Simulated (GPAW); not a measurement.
FeS2 (Marcasite), treated twice.

The database entry behind the starting cell differs from later determinations by our own check (an axis about 0.6 % short against later determinations), so it need not match the best structure at ambient conditions.

```
Fe S
1.0
     4.44000    0.00000    0.00000
     0.00000    5.39000    0.00000
     0.00000    0.00000    3.37000
Fe S
2 4
Direct
  0.00000 0.00000 0.00000
  0.50000 0.50000 0.50000
  0.20300 0.37500 0.00000
  0.29700 0.87500 0.50000
  0.79700 0.62500 0.00000
  0.70300 0.12500 0.50000
```

The cell and positions come from the Crystallography Open Database and are kept as given unless a step says otherwise.

The first (GPAW, G0W0 on LDA, PAW, 4×4×4 mesh, 172 bands, screening to 96 eV, Godby-Needs plasmon pole) moved the gap on the mesh from 0.76 eV to 1.23 eV.

Q: What gap does the second give (GPAW, G0W0 on LDA, extrapolated in the cutoff, PAW, 4×4×4 mesh, screening to 160 eV, Godby-Needs plasmon pole)?

1.05 eV, that is −0.17 eV from the first. 

These stock PAW sets were not made for GW.

The program warns of a poor linear fit in the extrapolation of some level, so the extrapolated values are rough.

Wall times in the study that this comes from, which may hold more runs than are used here (GPAW, LDA, FeS2, 6 atoms, cutoff 600 eV), all on 8 MPI ranks of AMD EPYC 7B13 (Zen 3), shared host:

| run | k-mesh | bands | screening cutoff | frequencies | wall time |
| --- | --- | --- | --- | --- | --- |
| SCF | 6×4×8 | – | – | – | 20 s |
| states at fixed density | 4×4×4 | 380 | – | – | 58 s |
| G0W0 | 4×4×4 | 172 | 96 eV | plasmon pole | 2.5 min |
| G0W0 | 4×4×4 | – | 160 eV | plasmon pole | 15 min |

Each time is that of one step. Some steps read the files of earlier runs, which need not all be listed here.

[Paths, hosts, dates, memory and timing lines, banners, echoed tables and standing remarks are left out of the program output.]

[Logs are printed without paths, hosts, clocks, repeated set-up lines and the standing remarks that a program may print on its own settings, such as how far it seeks lower states.]

[Runs of the session that timed out or met a known fault of the program may be left out.]

[Hosts, paths, dates, database ids (printed as entryN), source tags and the programs' standing remarks are cut or masked in the printed files.]
